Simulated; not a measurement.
# Bands by layer and vacuum level of bilayer Bi2Te3

Wanted: the bands by layer, the work function or ionisation potential, and valence spectra of bilayer Bi2Te3.

Calculated with an electronic-structure code; DFT, PBEsol, plane-wave PAW, default files, scalar-relativistic, in the first sound run; inputs show where later runs differ.

### Step 1. The starting structure

The structure is trigonal, space group R-3m (No. 166). Conventional cell: a = 4.386 Å, b = 4.386 Å, c = 30.497 Å, α = 90.00°, β = 90.00°, γ = 120.00°. Nearest to Bi lie 6 Te at 3.07 to 3.25 Å. Nearest to Te lie 3 Bi at 3.07 Å. Te has 6 Bi at 3.25 Å nearest. Farther neighbours and most contacts between anions are not listed.

### Step 2. The crystal that the slab is cut from

The crystal itself, as given and without relaxation, is the reference for what the surface changes.

Input file input.yaml:

```yaml
crystal:
  lattice:
    - [2.193, 1.2661291403, 10.1656666667]
    - [-2.193, 1.2661291403, 10.1656666667]
    - [0.0, -2.5322582807, 10.1656666667]
  atoms:
    - { symbol: Bi, position: [0.6, 0.6, 0.6] }
    - { symbol: Bi, position: [0.4, 0.4, 0.4] }
    - { symbol: Te, position: [0.7905, 0.7905, 0.7905] }
    - { symbol: Te, position: [0.2095, 0.2095, 0.2095] }
    - { symbol: Te, position: [0.0, 0.0, 0.0] }
kpoints:
  mp_grid: { grid: [8, 8, 8] }
scf:
  occupations: { method: fermi_dirac, width: 0.02 }
  n_extra_bands: 12
hamiltonian:
  xc: pbesol
  pseudopotentials: { kind: paw }
output:
  forces: true
  stress: true
  efg: { contact_densities: true }
  dos:
    projected: true
    de: 0.05
    e_range: [-30, 12]
    nscf_kmesh: { grid: [10, 10, 10] }
```

Command:

```sh
dft run input.yaml --threads 4 --pin off --max-ram 12288MiB --backend cpu --events-out ev --progress --plain --runs-dir out
```

Numbers of over 12 decimals in the logs are rounded to 6 here.

Output:

```text
basis.fft_grid_basis auto: the FFT boxes are laid along the combinations [[1, 0, -1], [0, 1, -1], [0, 0, 1]] of the cell's own vectors, 4.386, 4.386 and 10.476 Å long. The dense box has 30×30×72 points. Along the cell's own vectors, as sized, it would have 72×72×72, 5.76 times as many. Of the 12 symmetry operations that the crystal satisfies within crystal.symmetry.tolerance (time reversal apart; of a slab, those tha [...]
scf.n_extra_bands = 12 over 39 filled bands (N_el = 78.0): the run solves 51 bands
Te, Bi: output.efg is read without spin–orbit coupling, which moves field gradients at and beside such atoms by some per cent and up to a factor of two; PAW files take it under magnetization.noncollinear and magnetization.spin_orbit
Engine: dft, x86_64-unknown-linux-gnu
Pseudopotentials: kind: paw
Pseudopotential: Bi, paw, valence charge 15, recommended cutoff 420 eV (normal), Bi.paw
Pseudopotential: Te, paw, valence charge 16, recommended cutoff 420 eV (normal), Te.paw
Functional definition: PBEsol
  exchange = pbesol_x
  correlation = pbesol_c
Crystal: 5 atoms, lattice volume = 169.357 Å³
Basis set: ecut = 420 eV, 3345 PW (Γ), FFT grids on a1−a3, a2−a3, a3, exchange–correlation on 60×60×144 points (8 copies of the dense FFT grid, shifted against one another)
Bands: 51, of which v1, the nominal top of the filled ones, is band 39 counted from 1 (38 counted from 0)
Symmetry: 12 space group operations
Space group: R-3m (ITA 166), of the structure as read, at distance tolerance 5.5e-5 Å
k-points: 65 of 512
Non-local potential: Bi, projectors of the file, l = 0: 2, l = 1: 2, l = 2: 2, l = 3: 2
Non-local potential: Te, projectors of the file, l = 0: 2, l = 1: 2, l = 2: 2, l = 3: 2
PAW form: soft (Blöchl's): semilocal exchange-correlation on the pseudo side does not see the compensation charge
PAW frozen core: Bi, regenerated for the run's functional, and the local potential with it (the file was generated under x = pbe(κ = 0.804, μ = 0.219515), c = pbe(β = 0.066725))
PAW frozen core: Te, regenerated for the run's functional, and the local potential with it (the file was generated under x = pbe(κ = 0.804, μ = 0.219515), c = pbe(β = 0.066725))
PAW one-centre angular grid: Bi, 590 points (default); XC on 64 Gauss nodes
PAW one-centre angular grid: Te, 590 points (default); XC on 64 Gauss nodes
Initial density: superposition of atomic densities (neutral atoms: chi_scale 0, normalization atom), corrected by the library's trained network
Initial wavefunctions: pseudopotential atomic-orbital guess
Functional: x = pbesol(κ = 0.804, μ = 0.123457), c = pbesol(β = 0.046)
SCF iter   1: F=—  HF=-45189.660452 eV  |F-HF|=—  |Δ(HF+E_count)|=         —  Δρ=2.00e-3  dr2=1.21e-2  ethr=1.77e-3  ⟨swp⟩=8.7  Hψ=15250  notcnv=0  defer=47
preconditioner: auto → Resta (q_TF=auto, 2.398 Å⁻¹)  ε∞=3.4  [insulator: Δε(μ)=0.224 eV  Ē_g=9.779 eV  σ=0.020 eV  W_gap=0.99  n_scr=42 (ndim 8)  ℏωp=15.1 eV  f_vac=0.015  D(μ)=0.00/eV (n_scr^D=0)  ε∞_Penn≈3.4]
SCF iter   2: F=—  HF=-45189.653695 eV  |F-HF|=—  |Δ(HF+E_count)|=   6.76e-3  Δρ=1.05e-3  dr2=2.23e-3  ethr=1.56e-5  ⟨swp⟩=2.9  Hψ=6147  notcnv=0  defer=310
SCF iter   3: F=—  HF=-45189.653480 eV  |F-HF|=—  |Δ(HF+E_count)|=   2.15e-4  Δρ=4.26e-4  dr2=9.68e-4  ethr=2.86e-6  ⟨swp⟩=2.0  Hψ=5070  notcnv=0  defer=310
SCF iter   4: F=—  HF=-45189.653459 eV  |F-HF|=—  |Δ(HF+E_count)|=   2.12e-5  Δρ=1.85e-4  dr2=1.03e-4  ethr=1.24e-6  ⟨swp⟩=1.6  Hψ=3200  notcnv=0  defer=310
SCF iter   5: F=—  HF=-45189.653468 eV  |F-HF|=—  |Δ(HF+E_count)|=   8.89e-6  Δρ=7.29e-5  dr2=1.15e-5  ethr=1.32e-7  ⟨swp⟩=2.3  Hψ=4437  notcnv=0  defer=310
SCF iter   6: F=—  HF=-45189.653489 eV  |F-HF|=—  |Δ(HF+E_count)|=   2.12e-5  Δρ=1.58e-5  dr2=6.65e-7  ethr=1.47e-8  ⟨swp⟩=2.0  Hψ=3637  notcnv=0  defer=310
SCF iter   7: F=-45189.653489 eV  HF=-45189.653489 eV  |F-HF|=1.12e-8  |Δ(HF+E_count)|=   5.30e-7  Δρ=3.29e-6  dr2=2.79e-8  ethr=1.28e-10  ⟨swp⟩=13.3  Hψ=18233  notcnv=0
SCF 1 converged in 7 iterations: F = -45189.653489 eV  dr2 = 2.79e-8
  greatest PAW one-centre occupation: 0.998 electrons in one spin orbital (limit 2), on the Te atom at site 3 (counted from 0), in its partial waves of l = 2
NSCF: frozen V_eff on 116 k-points
SCF converged after 7 iterations
Free energy (F): -45189.653489 eV
Harris-Foulkes:  -45189.653489 eV  (|F-HF|=1.12e-8)
Internal energy: -45189.653486 eV  (E = F + TS)
E sigma→0 (E₀):  -45189.653488 eV
Entropy (-TS):   -0.000003 eV (-0.001 meV/atom)
Fermi energy:    9.274621 eV
--- Per-component energies (eV) ---
  E_band       = -1000.086761
  E_kinetic    = 1145.413806
  E_local      = -6874.496554  (includes V_loc(G=0)·N_el)
  E_nonlocal   = 202.627423
  E_hartree    = 3421.304107
  E_xc         = -671.409542
  E_vxc        = -601.475830  (∫ρ·V_xc dr)
  E_paw        = -34772.371485  (= ΣΔE_a)
  E_vpaw       = -1714.762596  (= ΣTr[D̂ρ^β])
  E_aug_tail   = -0.001520  (compensation charges beyond the density's cutoff)
  E_ewald      = -7642.023672
  E_core_change = 1.303950  (= ΣΔE_core)
  E_smearing   = -0.000003  (= −TS)
  E_closure    = 0.000000  (closes the sum)
  Σ components = -45189.653489   (vs F -45189.653489, Δ=0.00e0)
--- Forces (eV/Å), atoms counted from 1 ---
  atom   1  Bi     0.00000000     0.00000000    -0.04900914
  atom   2  Bi     0.00000000    -0.00000000     0.04900914
  atom   3  Te     0.00000000     0.00000000    -0.11946016
  atom   4  Te    -0.00000000    -0.00000000     0.11946016
  atom   5  Te    -0.00000000    -0.00000000    -0.00000000
  max |Σ_I F_I| component: 1.39e-17 eV/Å
--- Stress (GPa, compression-positive) ---
       -0.494581       0.000000      -0.000000
        0.000000      -0.494581       0.000000
       -0.000000       0.000000      -0.801411
  P = ⅓ Tr σ = -0.5969 GPa (-5.969 kbar)
--- PAW observables at the nuclei: V_zz in 10²¹ V/m², potentials from the cell's mean, atoms counted from 1 ---
  atom   1  Bi V_zz =    +2.715790   η = 0.0000   by run symmetry: allowed
            electrostatic potential = -17828.902714 V   contact ρ = 17884136.176526 e/Å³
  atom   2  Bi V_zz =    +2.715790   η = 0.0000   by run symmetry: allowed
            electrostatic potential = -17828.902714 V   contact ρ = 17884136.176526 e/Å³
  atom   3  Te V_zz =    +0.749835   η = 0.0000   by run symmetry: allowed
            electrostatic potential = -8648.718192 V   contact ρ = 1466681.439645 e/Å³
  atom   4  Te V_zz =    +0.749835   η = 0.0000   by run symmetry: allowed
            electrostatic potential = -8648.718192 V   contact ρ = 1466681.439645 e/Å³
  atom   5  Te V_zz =    +9.768137   η = 0.0000   by run symmetry: allowed
            electrostatic potential = -8648.902996 V   contact ρ = 1466664.546911 e/Å³
--- Band table (eV; the first three rows and the last of 65) ---
  k-point 0: bands = [... 35 lower, 7.4640, 8.3061, 8.3061, 9.1563, 9.3928, 9.7990, 9.7990, 11.1023, ... 8 higher]
  k-point 1: bands = [... 35 lower, 7.8223, 8.0381, 8.2443, 8.3995, 10.2993, 10.4274, 10.5382, 10.9851, ... 8 higher]
  k-point 2: bands = [... 35 lower, 7.1201, 8.1907, 8.2852, 8.5412, 10.1462, 10.5669, 10.6144, 11.6481, ... 8 higher]
  k-point 64: bands = [... 35 lower, 7.7568, 8.0122, 8.0122, 8.6956, 9.9751, 10.2867, 10.2867, 10.7936, ... 8 higher]
```

Run time: 20 s. Hardware: 4 threads of Intel Xeon Platinum 8223CL at 3.00GHz (Skylake/Cascade Lake), shared host; peak memory 0.89 GiB; 74 s of CPU time.

Numbers from this step:

```yaml
free_energy: -45189.6535 eV
fermi_energy: 9.275 eV
symmetry_operations: 12
pressure: -0.5969 GPa
gap_on_the_k_mesh: 0.2365 eV
zero_of_energy: valence-band maximum
share_of_occupied_states_in_no_projected_shell: 0.0037 of the occupied states in the window
```

Maxima picked by a test of local sharpness, so broad peaks and shoulders can be missing; peaks within 0.45 eV of a curve's cut are left out. Valence peaks, by row:

| photon energy (eV) | binding energy (eV) | height (% of the maximum within 13 eV) | main shell | its share (%) |
| --- | --- | --- | --- | --- |
| 21.2 | 2.982 | 99.48 | Te 5p | 63.97 |
| 21.2 | 0.9817 | 100 | Te 5p | 88.56 |
| 60 | 23.13 | 9659 | Bi 5d | 100 |
| 60 | 10.78 | 98.42 | Te 5s | 59.63 |
| 60 | 3.032 | 100 | Bi 6p | 48.55 |
| 60 | 0.9817 | 79.13 | Te 5p | 61.34 |
| 1487 | 23.13 | 1158 | Bi 5d | 99.96 |
| 1487 | 10.78 | 78.58 | Te 5s | 74.17 |
| 1487 | 2.982 | 87.58 | Te 5p | 70.98 |
| 1487 | 0.9317 | 100 | Te 5p | 86.57 |
| 5415 | 23.13 | 931.3 | Bi 5d | 99.95 |
| 5415 | 10.78 | 100 | Te 5s | 71.88 |
| 5415 | 2.982 | 88.33 | Te 5p | 56.99 |
| 5415 | 0.9317 | 89.49 | Te 5p | 78.34 |
| 9252 | 23.13 | 566.3 | Bi 5d | 99.92 |
| 9252 | 10.78 | 100 | Te 5s | 71.49 |
| 9252 | 2.982 | 72.14 | Te 5p | 49.16 |
| 9252 | 0.9317 | 68.72 | Te 5p | 71.87 |

Recipe: projected DOS times atomic cross section and asymmetry factor (linear light, 10° from the polarisation), occupied states only, Fermi edge at 20 K, a Lorentzian width of 0.05 eV growing by 0.05 eV per eV of binding energy, and a resolution of 0.6 eV. Curves are cut 10 eV under the photon energy, above any shell that the free atom's threshold puts out of reach, or at the lower edge of the window: 11.2 eV at 21.2 eV, 24.6 eV at 60 eV, 24.6 eV at 1486.7 eV, 24.6 eV at 5414.7 eV and 24.6 eV at 9251.7 eV. Matrix elements of the solid and inelastic losses aren't modelled, nor non-dipole terms, which matter above 3 keV.

Share of each shell in the spectrum's area (%), by photon energy:

| shell | 21.2 eV | 60 eV | 1486.7 eV | 5414.7 eV | 9251.7 eV |
| --- | --- | --- | --- | --- | --- |
| Bi 6s | 2.5 | 0.1 | 2.7 | 5.0 | 8.0 |
| Bi 6p | 28.8 | 0.8 | 2.2 | 4.0 | 5.6 |
| Bi 5d | 0.0 | 97.4 | 79.4 | 73.4 | 64.6 |
| Te 5s | 0.3 | 0.9 | 6.2 | 8.8 | 12.7 |
| Te 5p | 68.4 | 0.8 | 9.5 | 8.9 | 9.1 |

Cross sections used, in Mb an electron:

| shell | 21.2 eV | 60 eV | 1486.7 eV | 5414.7 eV | 9251.7 eV |
| --- | --- | --- | --- | --- | --- |
| Bi 6s | 0.44 | 0.022 | 5.5e-4 | 6.3e-5 | 2.3e-5 |
| Bi 6p | 1.4 | 0.071 | 3.6e-4 | 3.9e-5 | 1.3e-5 |
| Bi 5d | - | 3.4 | 0.0041 | 2.3e-4 | 4.9e-5 |
| Te 5s | 0.034 | 0.061 | 8.4e-4 | 7.4e-5 | 2.5e-5 |
| Te 5p | 1.4 | 0.050 | 6.2e-4 | 3.9e-5 | 9.8e-6 |

### Step 3. Bands by layer

System of this step: Bi2Te3. The cell holds 10 atoms: 6 Te and 4 Bi. Its edges and angles: a = 4.386 Å, b = 4.386 Å, c = 32.719 Å, α = 90.0°, β = 90.0°, γ = 120.0°. It derives from Bi2Te3. How the cell was made: sheets cut from a layered crystal; 2 sheets. Regions: L1, 1 atom (1 Te); L2, 1 atom (1 Bi); L3, 1 atom (1 Te); mid, 2 atoms (2 Te); rest, 5 atoms (3 Bi and 2 Te). Vacuum lies along c.

The main run: bands along the zone's path, each state's share in the top and middle regions, the DOS and the planar potential.

Input file input.yaml:

```yaml
crystal:
  lattice:
    - [4.386, 0.0, 0.0]
    - [-2.193, 3.798387421, 0.0]
    - [0.0, 0.0, 32.7187570001]
  atoms:
    - { symbol: Te, position: [0.0, 0.0, 0.7601514092] }
    - { symbol: Bi, position: [0.6666666667, 0.3333333333, 0.7087191956] }
    - { symbol: Te, position: [0.3333333333, 0.6666666667, 0.6481831053] }
    - { symbol: Bi, position: [0.0, 0.0, 0.5883708743] }
    - { symbol: Te, position: [0.6666666667, 0.3333333333, 0.536294116] }
    - { symbol: Te, position: [0.3333333333, 0.6666666667, 0.463705884] }
    - { symbol: Bi, position: [0.0, 0.0, 0.4116291257] }
    - { symbol: Te, position: [0.6666666667, 0.3333333333, 0.3518168947] }
    - { symbol: Bi, position: [0.3333333333, 0.6666666667, 0.2912808044] }
    - { symbol: Te, position: [0.0, 0.0, 0.2398485908] }
kpoints:
  mp_grid: { grid: [6, 6, 1] }
scf:
  occupations: { method: fermi_dirac, width: 0.02 }
  n_extra_bands: 18
hamiltonian:
  xc: pbesol
  pseudopotentials: { kind: paw }
output:
  forces: true
  write_potential: true
  volumetric_format: []
  efg: { contact_densities: true }
  dos:
    projected: true
    de: 0.05
    e_range: [-30, 12]
    method: { smearing: { sigma: 0.12, scheme: gaussian } }
  eigenstates:
    kpoints:
      - [0.33333333, 0.33333333, 0.0]
      - [0.31666667, 0.31666667, 0.0]
      - [0.3, 0.3, 0.0]
      - [0.28333333, 0.28333333, 0.0]
      - [0.26666667, 0.26666667, 0.0]
      - [0.25, 0.25, 0.0]
      # [... 40 more points ...]
      - [0.36666667, 0.26666667, 0.0]
      - [0.35, 0.3, 0.0]
    e_range: [-8.0, 6.0]
    unfold:
      supercell_matrix: [[1, 0, 0], [0, 1, 0], [0, 0, 1]]
      layers:
        axis: 3
        edges: [0.117594, 0.321549, 0.418299, 0.581701, 0.67845, 0.882405]
```

Output:

```text
[...]
Crystal: 10 atoms, lattice volume = 545.086 Å³
Basis set: ecut = 420 eV, 10699 PW (Γ), exchange–correlation on 60×60×450 points (8 copies of the dense FFT grid, shifted against one another)
Bands: 96, of which v1, the nominal top of the filled ones, is band 78 counted from 1 (77 counted from 0)
Symmetry: 12 space group operations
[...]
k-points: 7 of 36
[...]
SCF iter   1: F=—  HF=-90379.098252 eV  |F-HF|=—  |Δ(HF+E_count)|=         —  Δρ=1.93e-3  dr2=2.05e-1  ethr=1.77e-3  ⟨swp⟩=7.9  Hψ=2961  notcnv=0  defer=27
[...]
SCF iter   9: F=-90379.084175 eV  HF=-90379.084175 eV  |F-HF|=6.55e-10  |Δ(HF+E_count)|=   1.37e-7  Δρ=1.35e-6  dr2=2.10e-8  ethr=6.41e-11  ⟨swp⟩=22.0  Hψ=6245  notcnv=0
SCF 1 converged in 9 iterations: F = -90379.084175 eV  dr2 = 2.10e-8
[...]
NSCF: frozen V_eff on 48 k-points
WARN: The output density's exchange-correlation potential varies sharply where the density is thin. Do not read a vacuum level from v_tot or v_xc, or from such a field of the output density. On a cell that repeats whose density bears no net charge and no dipole along the vacuum's axis use v_es (v_loc + v_h of the components); under efield.dipole_correction with no amplitude use v_es + v_field, which holds any externa [...]
SCF converged after 9 iterations
Free energy (F): -90379.084175 eV
[...]
Internal energy: -90379.084175 eV  (E = F + TS)
E sigma→0 (E₀):  -90379.084175 eV
Entropy (-TS):   -0.000000 eV (-0.000 meV/atom)
Fermi energy:    3.771285 eV
[...]
--- Forces (eV/Å), atoms counted from 1 ---
  atom   1  Te     0.00000000     0.00000000     0.09802136
  atom   2  Bi    -0.00000000    -0.00000000     0.08176316
  atom   3  Te     0.00000000     0.00000000     0.03550675
  atom   4  Bi     0.00000000     0.00000000     0.01784562
  atom   5  Te     0.00000000    -0.00000000     0.00266742
  atom   6  Te     0.00000000     0.00000000    -0.00266742
  atom   7  Bi     0.00000000    -0.00000000    -0.01784562
  atom   8  Te     0.00000000    -0.00000000    -0.03550675
  atom   9  Bi    -0.00000000     0.00000000    -0.08176316
  atom  10  Te     0.00000000    -0.00000000    -0.09802136
  max |Σ_I F_I| component: 1.62e-17 eV/Å
[...]
atom   1  Te V_zz =    -8.684965   η = 0.0000   by run symmetry: allowed
            electrostatic potential = -8642.526694 V   contact ρ = 1466670.304602 e/Å³
  atom   2  Bi V_zz =    -0.889152   η = 0.0000   by run symmetry: allowed
            electrostatic potential = -17822.565360 V   contact ρ = 17884150.831973 e/Å³
  atom   3  Te V_zz =    +7.280988   η = 0.0000   by run symmetry: allowed
            electrostatic potential = -8642.542733 V   contact ρ = 1466662.800612 e/Å³
  atom   4  Bi V_zz =    +1.876142   η = 0.0000   by run symmetry: allowed
            electrostatic potential = -17822.597800 V   contact ρ = 17884132.083320 e/Å³
  atom   5  Te V_zz =    +1.553880   η = 0.0000   by run symmetry: allowed
            electrostatic potential = -8642.339789 V   contact ρ = 1466683.069555 e/Å³
  atom   6  Te V_zz =    +1.553880   η = 0.0000   by run symmetry: allowed
            electrostatic potential = -8642.339789 V   contact ρ = 1466683.069555 e/Å³
  atom   7  Bi V_zz =    +1.876142   η = 0.0000   by run symmetry: allowed
            electrostatic potential = -17822.597800 V   contact ρ = 17884132.083320 e/Å³
  atom   8  Te V_zz =    +7.280988   η = 0.0000   by run symmetry: allowed
            electrostatic potential = -8642.542733 V   contact ρ = 1466662.800612 e/Å³
  atom   9  Bi V_zz =    -0.889152   η = 0.0000   by run symmetry: allowed
            electrostatic potential = -17822.565360 V   contact ρ = 17884150.831973 e/Å³
  atom  10  Te V_zz =    -8.684965   η = 0.0000   by run symmetry: allowed
            electrostatic potential = -8642.526694 V   contact ρ = 1466670.304602 e/Å³
--- Band table (eV; the first three rows and the last of 7) ---
  k-point 0: bands = [... 74 lower, 2.6744, 2.8589, 2.8589, 3.5306, 4.0116, 4.4288, 4.4940, 4.4940, ... 14 higher]
  k-point 1: bands = [... 74 lower, 2.8582, 2.9913, 3.2766, 3.4149, 4.5090, 4.8563, 4.8613, 5.1260, ... 14 higher]
  k-point 2: bands = [... 74 lower, 2.5008, 2.9132, 2.9613, 3.1881, 4.6514, 5.1331, 5.1546, 5.4392, ... 14 higher]
  k-point 6: bands = [... 74 lower, 2.4368, 3.0042, 3.0042, 3.2344, 5.2780, 5.2780, 5.5497, 6.1248, ... 14 higher]
```

Wall time 38 s (4 threads); peak memory 2.2 GiB.

Numbers from this step:

| Property | Result |
| --- | --- |
| free energy | -90379.0842 eV |
| Fermi energy | 3.771 eV |
| gap on the k-mesh | 0.4810 eV |
| share of occupied states in no projected shell | 0.0039 of the occupied states in the window |
| ionisation potential, upper face | 5.155 eV |
| upper vacuum level less the lowest empty level (Kohn–Sham affinity) | 4.72 eV |
| ionisation potential, lower face | 5.155 eV |
| gap on the path | 0.4350 eV |

(Continued in part 2 of 3.)

[Logs are printed without paths, hosts, clocks, repeated set-up lines and the standing remarks that a program may print on its own settings, such as how far it seeks lower states.]

[Hosts, paths, dates, database ids (printed as entryN), source tags and the programs' standing remarks are cut or masked in the printed files.]

[Maps of the electrostatic potential energy from the program leave out the sawtooth potential of an applied field or a dipole correction, so their vacuum need not be flat; work functions include it.]
